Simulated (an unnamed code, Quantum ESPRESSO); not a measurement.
**BeS (F-43m): what a setting does to the phonons**

Which settings are enough for the phonons of BeS (F-43m)?

Method: DFT LDA, scalar-relativistic, plane waves, PseudoDojo norm-conserving pseudopotentials, in Quantum ESPRESSO 7.5.

The database entry behind the starting cell differs from later determinations by our own check (0.1 to 0.3 % short, probably kX units), so it need not match the best structure at ambient conditions.

**1. Set-up**

The structure is cubic, space group F-43m (No. 216). Conventional cell: a = 4.850 Å, b = 4.850 Å, c = 4.850 Å, α = 90.00°, β = 90.00°, γ = 90.00°. Nearest to Be lie 4 S at 2.10 Å. Nearest to S lie 4 Be at 2.10 Å. Farther neighbours and most contacts between anions are not listed.

**2. A probe with smearing**

Before anything dear is run, a loose run with smearing shows whether this is a metal and how far the cell is from rest.

probe.in reads:

```
 &control
    calculation='scf',
    prefix='x',
    outdir='./tmp',
    pseudo_dir='./pseudo',
    tprnfor=.true.,
    tstress=.true.,
    verbosity='high',
 /
 &system
    ibrav=0,
    nat=2,
    ntyp=2,
    ecutwfc=88.0,
    occupations='smearing',
    smearing='gaussian',
    degauss=0.01,
 /
 &electrons
    conv_thr=1.0d-07,
    mixing_beta=0.7,
    electron_maxstep=100,
 /
ATOMIC_SPECIES
 Be      9.0122  Be.upf
 S      32.0600  S.upf
CELL_PARAMETERS angstrom
    -2.425000000    0.000000000    2.425000000
     0.000000000    2.425000000    2.425000000
    -2.425000000    2.425000000    0.000000000
ATOMIC_POSITIONS crystal
 Be     0.000000000   0.000000000   0.000000000
 S      0.250000000   0.250000000   0.250000000
K_POINTS automatic
 6 6 6 0 0 0
```

Launch:

```
$ OMP_NUM_THREADS=1 mpirun -n 4 pw.x -nk 4 -in probe.in > probe.out
```

Output:

```text
[banners, grids, parts of the stress and lines that vanish by symmetry left out]
Program PWSCF v.7.5
     Message from routine setup:
     using ibrav=0 with symmetry is DISCOURAGED, use correct ibrav instead
[...]
kinetic-energy cutoff     =      88.0000  Ry
     charge density cutoff     =     352.0000  Ry
     scf convergence threshold =      1.0E-07
[...]
Exchange-correlation= SLA  PW   NOGX NOGC
                           (   1   4   0   0   0   0   0)
[...]
24 Sym. Ops. (no inversion) found
[...]
(     0          1          0      )
                  (     0          0          1      )
[...]
(  0.0000000  1.0000000  0.0000000 )
                  ( -0.0000000 -0.0000000  1.0000000 )
[...]
(     1          0         -1      )
                  (     0          0         -1      )
[...]
(  0.0000000  1.0000000  0.0000000 )
[...]
(    -1          0          1      )
                  (    -1          0          0      )
[...]
( -0.0000000 -0.0000000  1.0000000 )
                  (  0.0000000 -1.0000000 -0.0000000 )
[...]
number of k points=    16  Gaussian smearing, width (Ry)=  0.0100
[...]
End of self-consistent calculation
[...]
the Fermi energy is     6.9450 ev
!    total energy              =     -49.94153016 Ry
[...]
convergence has been achieved in   5 iterations
[...]
atom    1 type  1   force =    -0.00000000   -0.00000000    0.00000000
     atom    2 type  2   force =     0.00000000    0.00000000   -0.00000000
[...]
Total force =     0.000000     Total SCF correction =     0.000000
[...]
total   stress  (Ry/bohr**3)                   (kbar)     P=      -32.00
[...]
XML data file, charge density, pseudopotentials, collected wavefunctions

   JOB DONE.
```

Wall time 3 s (4 MPI ranks of Arm Neoverse N1, shared host).

This step gave:

| Quantity | Value |
| --- | --- |
| volume per atom | 14.26 Å³ |
| pressure | -3.200 GPa |
| gap on the k-mesh | 2.903 eV |

A gap of 2.9 eV opens on this mesh, so the crystal is taken as an insulator; the start stands at -3.2 GPa.

**3. Relaxing the cell and atoms**

Frequencies change by per cents with a per cent of volume, so the structure is first brought to rest at this level of theory.

relax.in reads:

```
 &control
    calculation='vc-relax',
    prefix='x',
    outdir='./tmp',
    pseudo_dir='./pseudo',
    tprnfor=.true.,
    tstress=.true.,
    forc_conv_thr=2.0d-05,
    etot_conv_thr=1.0d-07,
    nstep=40,
 /
 &system
    ibrav=0,
    nat=2,
    ntyp=2,
    ecutwfc=88.0,
    occupations='fixed',
    nbnd=7,
 /
 &electrons
    conv_thr=1.0d-11,
    mixing_beta=0.7,
    electron_maxstep=100,
 /
 &ions
 /
 &cell
    press_conv_thr=0.1,
 /
ATOMIC_SPECIES
 Be      9.0122  Be.upf
 S      32.0600  S.upf
CELL_PARAMETERS angstrom
    -2.425000000    0.000000000    2.425000000
     0.000000000    2.425000000    2.425000000
    -2.425000000    2.425000000    0.000000000
ATOMIC_POSITIONS crystal
 Be     0.000000000   0.000000000   0.000000000
 S      0.250000000   0.250000000   0.250000000
K_POINTS automatic
 8 8 8 0 0 0
```

Launch:

```
$ OMP_NUM_THREADS=1 mpirun -n 4 pw.x -nk 4 -in relax.in > relax.out
```

Output:

```text
[banners, grids, parts of the stress and lines that vanish by symmetry left out]
[banner, memory and clock lines left out]
Program PWSCF v.7.5

[...]
kinetic-energy cutoff     =      88.0000  Ry
     charge density cutoff     =     352.0000  Ry
     scf convergence threshold =      1.0E-11
[...]
energy convergence thresh.=      1.0E-07
     force convergence thresh. =      2.0E-05
     press convergence thresh. =      1.0E-01
     Exchange-correlation= SLA  PW   NOGX NOGC
                           (   1   4   0   0   0   0   0)
[...]
24 Sym. Ops. (no inversion) found
[...]
number of k points=    29
[...]
End of self-consistent calculation
[...]
highest occupied, lowest unoccupied level (ev):     5.3562    8.2604
!    total energy              =     -49.94174358 Ry
[...]
convergence has been achieved in  10 iterations
[...]
atom    1 type  1   force =    -0.00000000   -0.00000000   -0.00000000
     atom    2 type  2   force =     0.00000000    0.00000000    0.00000000
     Total force =     0.000000     Total SCF correction =     0.000000
[...]
total   stress  (Ry/bohr**3)                   (kbar)     P=      -32.42
[...]
number of bfgs steps    =   0
[...]
CELL_PARAMETERS (angstrom)
[...]
ATOMIC_POSITIONS (crystal)
Be               0.0000000000       -0.0000000000        0.0000000000
S                0.2500000000        0.2500000000        0.2500000000
[...]
New effective cutoffs (rho, wfc):  355.45   88.95
[...]
End of self-consistent calculation
[...]
highest occupied, lowest unoccupied level (ev):     5.5510    8.4197
!    total energy              =     -49.94227757 Ry
[...]
convergence has been achieved in   6 iterations
[...]
atom    1 type  1   force =    -0.00000000    0.00000000   -0.00000000
     atom    2 type  2   force =     0.00000000   -0.00000000    0.00000000
     Total force =     0.000000     Total SCF correction =     0.000000
[...]
total   stress  (Ry/bohr**3)                   (kbar)     P=      -17.02
[...]
number of bfgs steps    =   1
[...]
CELL_PARAMETERS (angstrom)
[...]
ATOMIC_POSITIONS (crystal)
Be              -0.0000000000       -0.0000000000        0.0000000000
S                0.2500000000        0.2500000000        0.2500000000
[...]
New effective cutoffs (rho, wfc):  359.74   90.03
[...]
End of self-consistent calculation
[...]
highest occupied, lowest unoccupied level (ev):     5.7664    8.5951
!    total energy              =     -49.94246620 Ry
[...]
convergence has been achieved in   8 iterations
[...]
atom    1 type  1   force =     0.00000000    0.00000000    0.00000000
     atom    2 type  2   force =    -0.00000000    0.00000000   -0.00000000
     Total force =     0.000000     Total SCF correction =     0.000000
[...]
total   stress  (Ry/bohr**3)                   (kbar)     P=        0.85
[...]
number of bfgs steps    =   2
[...]
CELL_PARAMETERS (angstrom)
[...]
ATOMIC_POSITIONS (crystal)
[...]
New effective cutoffs (rho, wfc):  359.54   89.98
[...]
End of self-consistent calculation
[...]
highest occupied, lowest unoccupied level (ev):     5.7562    8.5868
!    total energy              =     -49.94246664 Ry
[...]
convergence has been achieved in   6 iterations
[...]
atom    1 type  1   force =     0.00000000   -0.00000000    0.00000000
     atom    2 type  2   force =    -0.00000000    0.00000000   -0.00000000
     Total force =     0.000000     Total SCF correction =     0.000000
[...]
total   stress  (Ry/bohr**3)                   (kbar)     P=       -0.02
[...]
number of bfgs steps    =   3
[...]
small trust_radius: resetting bfgs history
[...]
CELL_PARAMETERS (angstrom)
[...]
ATOMIC_POSITIONS (crystal)
[...]
New effective cutoffs (rho, wfc):  359.54   89.98
[...]
End of self-consistent calculation
[...]
highest occupied, lowest unoccupied level (ev):     5.7563    8.5869
!    total energy              =     -49.94246665 Ry
[...]
convergence has been achieved in   3 iterations
[...]
atom    1 type  1   force =     0.00000000   -0.00000000    0.00000000
     atom    2 type  2   force =     0.00000000    0.00000000    0.00000000
     Total force =     0.000000     Total SCF correction =     0.000000
[...]
total   stress  (Ry/bohr**3)                   (kbar)     P=       -0.01
[...]
bfgs converged in   5 scf cycles and   4 bfgs steps
[...]
End of BFGS Geometry Optimization
     Final enthalpy           =     -49.9424666451 Ry
     File ./tmp/x.bfgs deleted, as requested
[...]
CELL_PARAMETERS (angstrom)
[...]
ATOMIC_POSITIONS (crystal)
Be              -0.0000000000       -0.0000000000        0.0000000000
S                0.2500000000        0.2500000000        0.2500000000
[...]
Final scf calculation at the relaxed structure.
[...]
kinetic-energy cutoff     =      88.0000  Ry
     charge density cutoff     =     352.0000  Ry
     scf convergence threshold =      1.0E-13
[...]
press convergence thresh. =      1.0E-01
     Exchange-correlation= SLA  PW   NOGX NOGC
                           (   1   4   0   0   0   0   0)
[...]
24 Sym. Ops. (no inversion) found
[...]
number of k points=    29
[...]
c_bands:  1 eigenvalues not converged
     c_bands:  2 eigenvalues not converged
     c_bands:  1 eigenvalues not converged
     c_bands:  1 eigenvalues not converged
[...]
End of self-consistent calculation
[...]
highest occupied, lowest unoccupied level (ev):     5.7563    8.5869
!    total energy              =     -49.94246277 Ry
[...]
convergence has been achieved in  11 iterations
[...]
atom    1 type  1   force =     0.00000000   -0.00000000    0.00000000
     atom    2 type  2   force =    -0.00000000   -0.00000000    0.00000000
     Total force =     0.000000     Total SCF correction =     0.000000
[...]
total   stress  (Ry/bohr**3)                   (kbar)     P=       -0.08
[...]
XML data file, charge density, pseudopotentials, collected wavefunctions
```

It took 25 s on 4 MPI ranks.

The steps of the relaxation:

```tsv
step	energy less that of the first step (eV)	largest force (eV/Å)	pressure (GPa)	volume (Å³)
1	0.0000	0.0000	-3.24	28.52
2	-0.0073	0.0000	-1.70	28.05
3	-0.0098	0.0000	0.08	27.55
4	-0.0098	0.0000	0.00	27.57
5	-0.0098	0.0000	0.00	27.57
6	-0.0098	0.0000	-0.01	27.57
```

```tsv
conventional cell, symmetrised	before	after	change
a (Å)	4.850	4.796	-1.1 %
b (Å)	4.850	4.796	-1.1 %
c (Å)	4.850	4.796	-1.1 %
volume (Å³/atom)	14.26	13.79	-3.3 %
```

The relaxed structure:

```
Be S
1.0
    -2.39787    0.00000    2.39787
     0.00000    2.39787    2.39787
    -2.39787    2.39787    0.00000
Be S
1 1
Direct
  0.00000 0.00000 0.00000
  0.25000 0.25000 0.25000
```

The last row of the table of steps is pw.x's closing run on a basis chosen anew for the final cell, so its energy can jump.

Numbers from this step:

| Property | Result |
| --- | --- |
| volume per atom | 13.79 Å³ |
| pressure | -0.008 GPa |
| gap on the k-mesh | 2.831 eV |

The volume changes by -3.3 % from the cell with which this run began.

**4. Self-consistent run for the response**

Perturbation theory inherits every error of the wavefunctions, so the threshold is set near the limit of the arithmetic. With a gap, occupations are fixed, which also allows the response to an electric field.

scf.in reads:

```
 &control
    calculation='scf',
    prefix='x',
    outdir='./tmp',
    pseudo_dir='./pseudo',
    tprnfor=.true.,
    tstress=.true.,
 /
 &system
    ibrav=0,
    nat=2,
    ntyp=2,
    ecutwfc=88.0,
    occupations='fixed',
    nbnd=7,
 /
 &electrons
    conv_thr=1.0d-12,
    mixing_beta=0.7,
    electron_maxstep=100,
 /
ATOMIC_SPECIES
 Be      9.0122  Be.upf
 S      32.0600  S.upf
CELL_PARAMETERS angstrom
    -2.397874952    0.000000000    2.397874952
     0.000000000    2.397874952    2.397874952
    -2.397874952    2.397874952    0.000000000
ATOMIC_POSITIONS crystal
 Be     0.000000000   0.000000000   0.000000000
 S      0.250000000   0.250000000   0.250000000
K_POINTS automatic
 8 8 8 0 0 0
```

Launch:

```
$ OMP_NUM_THREADS=1 mpirun -n 4 pw.x -nk 4 -in scf.in > scf.out
```

Output:

```text
[banners, grids, parts of the stress and lines that vanish by symmetry left out]
[banner, memory and clock lines left out]
Program PWSCF v.7.5

[...]
kinetic-energy cutoff     =      88.0000  Ry
     charge density cutoff     =     352.0000  Ry
     scf convergence threshold =      1.0E-12
[...]
Exchange-correlation= SLA  PW   NOGX NOGC
                           (   1   4   0   0   0   0   0)
[...]
24 Sym. Ops. (no inversion) found
[...]
number of k points=    29
[...]
End of self-consistent calculation
[...]
highest occupied, lowest unoccupied level (ev):     5.7563    8.5869
!    total energy              =     -49.94246277 Ry
[...]
convergence has been achieved in  10 iterations
[...]
atom    1 type  1   force =     0.00000000   -0.00000000    0.00000000
     atom    2 type  2   force =     0.00000000   -0.00000000   -0.00000000
     Total force =     0.000000     Total SCF correction =     0.000000
[...]
total   stress  (Ry/bohr**3)                   (kbar)     P=       -0.08
[...]
XML data file, charge density, pseudopotentials, collected wavefunctions
```

Run time: 6.6 s. Hardware: 4 MPI ranks; 26 s of CPU time.

The cell stands at -0.008 GPa, close enough for phonons.

[end of part 1 of 5]

[Host names and launcher messages were left out of these logs when they were recorded.]

[Logs are printed without paths, hosts, clocks, repeated set-up lines and the standing remarks that a program may print on its own settings, such as how far it seeks lower states.]

[Hosts, paths, dates, database ids (printed as entryN), source tags and the programs' standing remarks are cut or masked in the printed files.]
